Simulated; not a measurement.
## A homologous series of junctions, from (CH2)2 chain with amine ends, between Au (111) faces with adatoms

Aim: the decay constant of the conductance with molecular length.

The experiment to be reproduced. Break junctions of alkanediamines with 2 to 8 carbons on gold gave a decay constant of 0.91 ± 0.03 per methylene group (Venkataraman et al., Nano Lett. (2006), arXiv:cond-mat/0603281).

Main program and level: unnamed code; DFT PBE, plane waves, PAW; relaxation of a junction, electrodes held but for their tips, in the first sound run; inputs show where later runs differ.

### Step 1. The starting structure

The cell holds 86 atoms: 74 Au, 2 N, 2 C and 8 H. Cell: a = 8.825 Å, b = 8.825 Å, c = 28.742 Å, α = 90.0°, β = 90.0°, γ = 60.0°. Electrodes: Au (111) 3x3 face with an adatom; the apex atoms were set 7.463 Å apart; the free molecule is NCCN. Regions: lower lead, 37 atoms (37 Au); bridge, 12 atoms (2 N, 2 C and 8 H); upper lead, 37 atoms (37 Au). The structure is stacked along c, and the current runs across the ab planes.

### Step 2. Relaxing the junction, 86 atoms, molecule alkane C2, amine ends, units 2

The bridge and the electrodes' tips relax, while 72 atoms stay at the lead's spacing, so that the ends still repeat as a lead.

Contents of input.yaml:

```yaml
crystal:
  lattice:
    - [8.8246926292, 0.0, 0.0]
    - [4.4123463146, 7.6424079975, 0.0]
    - [0.0, 0.0, 28.7423617087]
  atoms:
    - { symbol: Au, position: [0.722222222, 0.722222222, 0.0] }
    - { symbol: Au, position: [0.722222222, 0.055555556, 0.0] }
    - { symbol: Au, position: [0.722222222, 0.388888889, 0.0] }
    - { symbol: Au, position: [0.055555556, 0.722222222, 0.0] }
    - { symbol: Au, position: [0.055555556, 0.055555556, 0.0] }
    - { symbol: Au, position: [0.055555556, 0.388888889, 0.0] }
    - { symbol: Au, position: [0.388888889, 0.722222222, 0.0] }
    - { symbol: Au, position: [0.388888889, 0.055555556, 0.0] }
    - { symbol: Au, position: [0.388888889, 0.388888889, 0.0] }
    - { symbol: Au, position: [0.833333333, 0.833333333, 0.083562275] }
    - { symbol: Au, position: [0.833333333, 0.166666667, 0.083562275] }
    - { symbol: Au, position: [0.833333333, 0.5, 0.083562275] }
    - { symbol: Au, position: [0.166666667, 0.833333333, 0.083562275] }
    - { symbol: Au, position: [0.166666667, 0.166666667, 0.083562275] }
    - { symbol: Au, position: [0.166666667, 0.5, 0.083562275] }
    - { symbol: Au, position: [0.5, 0.833333333, 0.083562275] }
    - { symbol: Au, position: [0.5, 0.166666667, 0.083562275] }
    - { symbol: Au, position: [0.5, 0.5, 0.083562275] }
    - { symbol: Au, position: [0.944444444, 0.944444444, 0.167124549] }
    - { symbol: Au, position: [0.944444444, 0.277777778, 0.167124549] }
    - { symbol: Au, position: [0.944444444, 0.611111111, 0.167124549] }
    - { symbol: Au, position: [0.277777778, 0.944444444, 0.167124549] }
    - { symbol: Au, position: [0.277777778, 0.277777778, 0.167124549] }
    - { symbol: Au, position: [0.277777778, 0.611111111, 0.167124549] }
    - { symbol: Au, position: [0.611111111, 0.944444444, 0.167124549] }
    - { symbol: Au, position: [0.611111111, 0.277777778, 0.167124549] }
    - { symbol: Au, position: [0.611111111, 0.611111111, 0.167124549] }
    - { symbol: Au, position: [0.055555556, 0.055555556, 0.250686824] }
    - { symbol: Au, position: [0.055555556, 0.388888889, 0.250686824] }
    - { symbol: Au, position: [0.055555556, 0.722222222, 0.250686824] }
    - { symbol: Au, position: [0.388888889, 0.055555556, 0.250686824] }
    - { symbol: Au, position: [0.388888889, 0.388888889, 0.250686824] }
    - { symbol: Au, position: [0.388888889, 0.722222222, 0.250686824] }
    - { symbol: Au, position: [0.722222222, 0.055555556, 0.250686824] }
    - { symbol: Au, position: [0.722222222, 0.388888889, 0.250686824] }
    - { symbol: Au, position: [0.722222222, 0.722222222, 0.250686824] }
    - { symbol: Au, position: [0.5, 0.5, 0.328399739] }
    - { symbol: "N", position: [0.402852525, 0.500000207, 0.399453749] }
    - { symbol: C, position: [0.527762399, 0.500001156, 0.432827006] }
    - { symbol: C, position: [0.472236574, 0.500002535, 0.483610733] }
    - { symbol: "N", position: [0.597147591, 0.500000709, 0.516984051] }
    - { symbol: H, position: [0.388855572, 0.393540791, 0.405093756] }
    - { symbol: H, position: [0.282395822, 0.606458877, 0.40509357] }
    - { symbol: H, position: [0.656172326, 0.384645418, 0.426400431] }
    - { symbol: H, position: [0.54081632, 0.615356862, 0.426400061] }
    - { symbol: H, position: [0.4591801, 0.384648377, 0.49003757] }
    - { symbol: H, position: [0.343827807, 0.615359576, 0.490037369] }
    - { symbol: H, position: [0.717603742, 0.39354104, 0.511344088] }
    - { symbol: H, position: [0.611145926, 0.606459413, 0.511344416] }
    - { symbol: Au, position: [0.5, 0.5, 0.588037987] }
    - { symbol: Au, position: [0.277777778, 0.277777778, 0.665750902] }
    - { symbol: Au, position: [0.277777778, 0.611111111, 0.665750902] }
    - { symbol: Au, position: [0.277777778, 0.944444444, 0.665750902] }
    - { symbol: Au, position: [0.611111111, 0.277777778, 0.665750902] }
    - { symbol: Au, position: [0.611111111, 0.611111111, 0.665750902] }
    - { symbol: Au, position: [0.611111111, 0.944444444, 0.665750902] }
    - { symbol: Au, position: [0.944444444, 0.277777778, 0.665750902] }
    - { symbol: Au, position: [0.944444444, 0.611111111, 0.665750902] }
    - { symbol: Au, position: [0.944444444, 0.944444444, 0.665750902] }
    - { symbol: Au, position: [0.388888889, 0.388888889, 0.749313176] }
    - { symbol: Au, position: [0.388888889, 0.722222222, 0.749313176] }
    - { symbol: Au, position: [0.388888889, 0.055555556, 0.749313176] }
    - { symbol: Au, position: [0.722222222, 0.388888889, 0.749313176] }
    - { symbol: Au, position: [0.722222222, 0.722222222, 0.749313176] }
    - { symbol: Au, position: [0.722222222, 0.055555556, 0.749313176] }
    - { symbol: Au, position: [0.055555556, 0.388888889, 0.749313176] }
    - { symbol: Au, position: [0.055555556, 0.722222222, 0.749313176] }
    - { symbol: Au, position: [0.055555556, 0.055555556, 0.749313176] }
    - { symbol: Au, position: [0.5, 0.5, 0.832875451] }
    - { symbol: Au, position: [0.5, 0.833333333, 0.832875451] }
    - { symbol: Au, position: [0.5, 0.166666667, 0.832875451] }
    - { symbol: Au, position: [0.833333333, 0.5, 0.832875451] }
    - { symbol: Au, position: [0.833333333, 0.833333333, 0.832875451] }
    - { symbol: Au, position: [0.833333333, 0.166666667, 0.832875451] }
    - { symbol: Au, position: [0.166666667, 0.5, 0.832875451] }
    - { symbol: Au, position: [0.166666667, 0.833333333, 0.832875451] }
    - { symbol: Au, position: [0.166666667, 0.166666667, 0.832875451] }
    - { symbol: Au, position: [0.611111111, 0.611111111, 0.916437725] }
    - { symbol: Au, position: [0.611111111, 0.944444444, 0.916437725] }
    - { symbol: Au, position: [0.611111111, 0.277777778, 0.916437725] }
    - { symbol: Au, position: [0.944444444, 0.611111111, 0.916437725] }
    - { symbol: Au, position: [0.944444444, 0.944444444, 0.916437725] }
    - { symbol: Au, position: [0.944444444, 0.277777778, 0.916437725] }
    - { symbol: Au, position: [0.277777778, 0.611111111, 0.916437725] }
    - { symbol: Au, position: [0.277777778, 0.944444444, 0.916437725] }
    - { symbol: Au, position: [0.277777778, 0.277777778, 0.916437725] }
kpoints:
  mp_grid: { grid: [2, 2, 1] }
scf:
  occupations: { method: fermi_dirac, width: 0.1 }
hamiltonian:
  xc: pbe
relax:
  constraints:
    - { sites: [0, 1, 2, 3, 4, 5, 6, 7, 8, 9, 10, 11, 12, 13, 14, 15, 16, 17, 18, 19, 20, 21, 22, 23, 24, 25, 26, 27, 28, 29, 30, 31, 32, 33, 34, 35, 50, 51, 52, 53, 54, 55, 56, 57, 58, 59, 60, 61, 62, 63, 64, 65, 66, 67, 68, 69, 70, 71, 72, 73, 74, 75, 76, 77, 78, 79, 80, 81, 82, 83, 84, 85] }
  f_tol: 0.05
  max_steps: 35
```

Launch:

```
$ dft run input.yaml --threads 16 --pin off --max-ram 61440MiB --backend cuda --events-out ev --progress --plain --runs-dir out --max-vram 78GiB
```

Numbers of over 12 decimals in the logs are rounded to 6 here.

Output:

```text
Warning: the atoms were moved onto the symmetric positions of the space group found under crystal.symmetry.tolerance 1.0e-5 (fractional; no operation is sought that the atoms, as they stand in a round, miss by more than twice it, and no atom is moved by as much as it), and the run uses the moved positions. Before a round's move an operation carried an atom to 4.20e-5 Å from where it should land, the largest such dist [...]
[...]
SCF 1 converged in 7 iterations: F = -974440.565629 eV  dr2 = 9.77e-6
[...]
relax step   1: F+E_penalty+E_count = -974440.56562875 eV  Δ(F+E_penalty+E_count) = +0.000e0 eV  max|allowed force component| = 8.669e-1 eV/Å  Δτ_max = 0.0000 Å  (7 SCF iters, dr2 threshold 6.25e-5 eV, accepted)
[...]
SCF 2 converged in 6 iterations: F = -974440.648812 eV  dr2 = 3.38e-6
relax step   2: F+E_penalty+E_count = -974440.64881230 eV  Δ(F+E_penalty+E_count) = -8.318e-2 eV  max|allowed force component| = 8.449e-1 eV/Å  Δτ_max = 0.1947 Å  (6 SCF iters, dr2 threshold 4.70e-5 eV, accepted)
[...]
SCF 3 converged in 5 iterations: F = -974440.718896 eV  dr2 = 3.00e-6
relax step   3: F+E_penalty+E_count = -974440.71889623 eV  Δ(F+E_penalty+E_count) = -7.008e-2 eV  max|allowed force component| = 1.860e-1 eV/Å  Δτ_max = 0.0669 Å  (5 SCF iters, dr2 threshold 4.46e-5 eV, accepted)
[...]
relax step   4: F+E_penalty+E_count = -974440.72403067 eV  Δ(F+E_penalty+E_count) = -5.134e-3 eV  max|allowed force component| = 7.028e-2 eV/Å  Δτ_max = 0.0246 Å  (6 SCF iters, accepted)
[...]
SCF 5 converged in 6 iterations: F = -974440.725718 eV  dr2 = 2.70e-8
relax step   5: F+E_penalty+E_count = -974440.72571843 eV  Δ(F+E_penalty+E_count) = -1.688e-3 eV  max|allowed force component| = 1.808e-2 eV/Å  Δτ_max = 0.0283 Å  (6 SCF iters, accepted)
SCF converged after 6 iterations
[...]
- { symbol: Au, position: [0.055556, 0.055556, 0.250687] }
    - { symbol: Au, position: [0.055556, 0.388888889, 0.250687] }
    - { symbol: Au, position: [0.055556, 0.722222, 0.250687] }
    - { symbol: Au, position: [0.388889, 0.055556, 0.250687] }
    - { symbol: Au, position: [0.388889, 0.388888889, 0.250687] }
    - { symbol: Au, position: [0.388889, 0.722222, 0.250687] }
    - { symbol: Au, position: [0.722222, 0.055556, 0.250687] }
    - { symbol: Au, position: [0.722222, 0.388888889, 0.250687] }
    - { symbol: Au, position: [0.722222, 0.722222, 0.250687] }
    - { symbol: Au, position: [0.510254, 0.494721, 0.325053] }
    - { symbol: N, position: [0.415403, 0.501411, 0.397136] }
    - { symbol: C, position: [0.533258, 0.499509, 0.433718] }
    - { symbol: C, position: [0.466742, 0.500491, 0.482719] }
    - { symbol: N, position: [0.584597, 0.498589, 0.519302] }
    - { symbol: H, position: [0.397938, 0.395533, 0.399758] }
    - { symbol: H, position: [0.294218, 0.610718, 0.399320] }
    - { symbol: H, position: [0.662251, 0.382813, 0.428277] }
    - { symbol: H, position: [0.549485, 0.613896, 0.428271] }
    - { symbol: H, position: [0.450515, 0.386104, 0.488167] }
    - { symbol: H, position: [0.337749, 0.617187, 0.488160] }
    - { symbol: H, position: [0.705782, 0.389282, 0.517117] }
    - { symbol: H, position: [0.602062, 0.604467, 0.516680] }
    - { symbol: Au, position: [0.489746, 0.505279, 0.591385] }
    - { symbol: Au, position: [0.277777778, 0.277778, 0.665751] }
    - { symbol: Au, position: [0.277777778, 0.611111, 0.665751] }
    - { symbol: Au, position: [0.277778, 0.944444, 0.665751] }
    - { symbol: Au, position: [0.611111111, 0.277778, 0.665751] }
    - { symbol: Au, position: [0.611111111, 0.611111, 0.665751] }
    - { symbol: Au, position: [0.611111111, 0.944444, 0.665751] }
    - { symbol: Au, position: [0.944444, 0.277778, 0.665751] }
    - { symbol: Au, position: [0.944444, 0.611111, 0.665751] }
    - { symbol: Au, position: [0.944444, 0.944444, 0.665751] }
    - { symbol: Au, position: [0.388889, 0.388888889, 0.749313] }
    - { symbol: Au, position: [0.388889, 0.722222, 0.749313] }
    - { symbol: Au, position: [0.388889, 0.055556, 0.749313] }
    - { symbol: Au, position: [0.722222, 0.388888889, 0.749313] }
    - { symbol: Au, position: [0.722222, 0.722222, 0.749313] }
    - { symbol: Au, position: [0.722222, 0.055556, 0.749313] }
    - { symbol: Au, position: [0.055556, 0.388888889, 0.749313] }
    - { symbol: Au, position: [0.055556, 0.722222, 0.749313] }
    - { symbol: Au, position: [0.055556, 0.055556, 0.749313] }
    - { symbol: Au, position: [0.5, 0.5, 0.832875] }
    - { symbol: Au, position: [0.500000, 0.833333, 0.832875] }
    - { symbol: Au, position: [0.500000, 0.166666667, 0.832875] }
    - { symbol: Au, position: [0.833333, 0.5, 0.832875] }
    - { symbol: Au, position: [0.833333, 0.833333, 0.832875] }
    - { symbol: Au, position: [0.833333, 0.166666667, 0.832875] }
    - { symbol: Au, position: [0.166667, 0.5, 0.832875] }
    - { symbol: Au, position: [0.166667, 0.833333, 0.832875] }
    - { symbol: Au, position: [0.166667, 0.166666667, 0.832875] }
    - { symbol: Au, position: [0.611111111, 0.611111, 0.916438] }
    - { symbol: Au, position: [0.611111111, 0.944444, 0.916438] }
    - { symbol: Au, position: [0.611111111, 0.277778, 0.916438] }
    - { symbol: Au, position: [0.944444, 0.611111, 0.916438] }
    - { symbol: Au, position: [0.944444, 0.944444, 0.916438] }
    - { symbol: Au, position: [0.944444, 0.277778, 0.916438] }
    - { symbol: Au, position: [0.277777778, 0.611111, 0.916438] }
    - { symbol: Au, position: [0.277778, 0.944444, 0.916438] }
    - { symbol: Au, position: [0.277777778, 0.277778, 0.916438] }
```

Wall time 11 s (1 × NVIDIA GB200 with 16 threads of Arm Neoverse V2, shared host); peak memory 1.8 GiB; 32 s of CPU time.

The steps of the relaxation:

| step | energy less that of the first step (eV) | largest force component (eV/Å) |
| --- | --- | --- |
| 1 | 0.0000 | 0.8669 |
| 2 | -0.0832 | 0.8449 |
| 3 | -0.1533 | 0.1860 |
| 4 | -0.1584 | 0.0703 |
| 5 | -0.1601 | 0.0181 |

The atoms that moved most (Å):

| atom | dx | dy | dz | length |
| --- | --- | --- | --- | --- |
| H43 | 0.123 | 0.033 | -0.166 | 0.209 |
| H48 | -0.123 | -0.033 | 0.166 | 0.209 |
| H42 | 0.089 | 0.015 | -0.153 | 0.178 |
| H49 | -0.089 | -0.015 | 0.153 | 0.178 |
| N41 | -0.117 | -0.011 | 0.067 | 0.135 |
| N38 | 0.117 | 0.011 | -0.067 | 0.135 |
| Au50 | -0.067 | 0.040 | 0.096 | 0.124 |
| Au37 | 0.067 | -0.040 | -0.096 | 0.124 |

This step gave:

```yaml
energy_at_zero_smearing: -974440.1244 eV
```

The largest force component on a free atom ends at 0.018 eV/Å, under the limit of 0.05. The apex atoms end 7.66 Å apart, and their nearest bridge atoms lie at 2.22 Å (Au–N) and 2.22 Å (Au–N).

(Part 1 of 5 ends here.)

[Logs are printed without paths, hosts, clocks, repeated set-up lines and the standing remarks that a program may print on its own settings, such as how far it seeks lower states.]

[Hosts, paths, dates, database ids (printed as entryN), source tags and the programs' standing remarks are cut or masked in the printed files.]
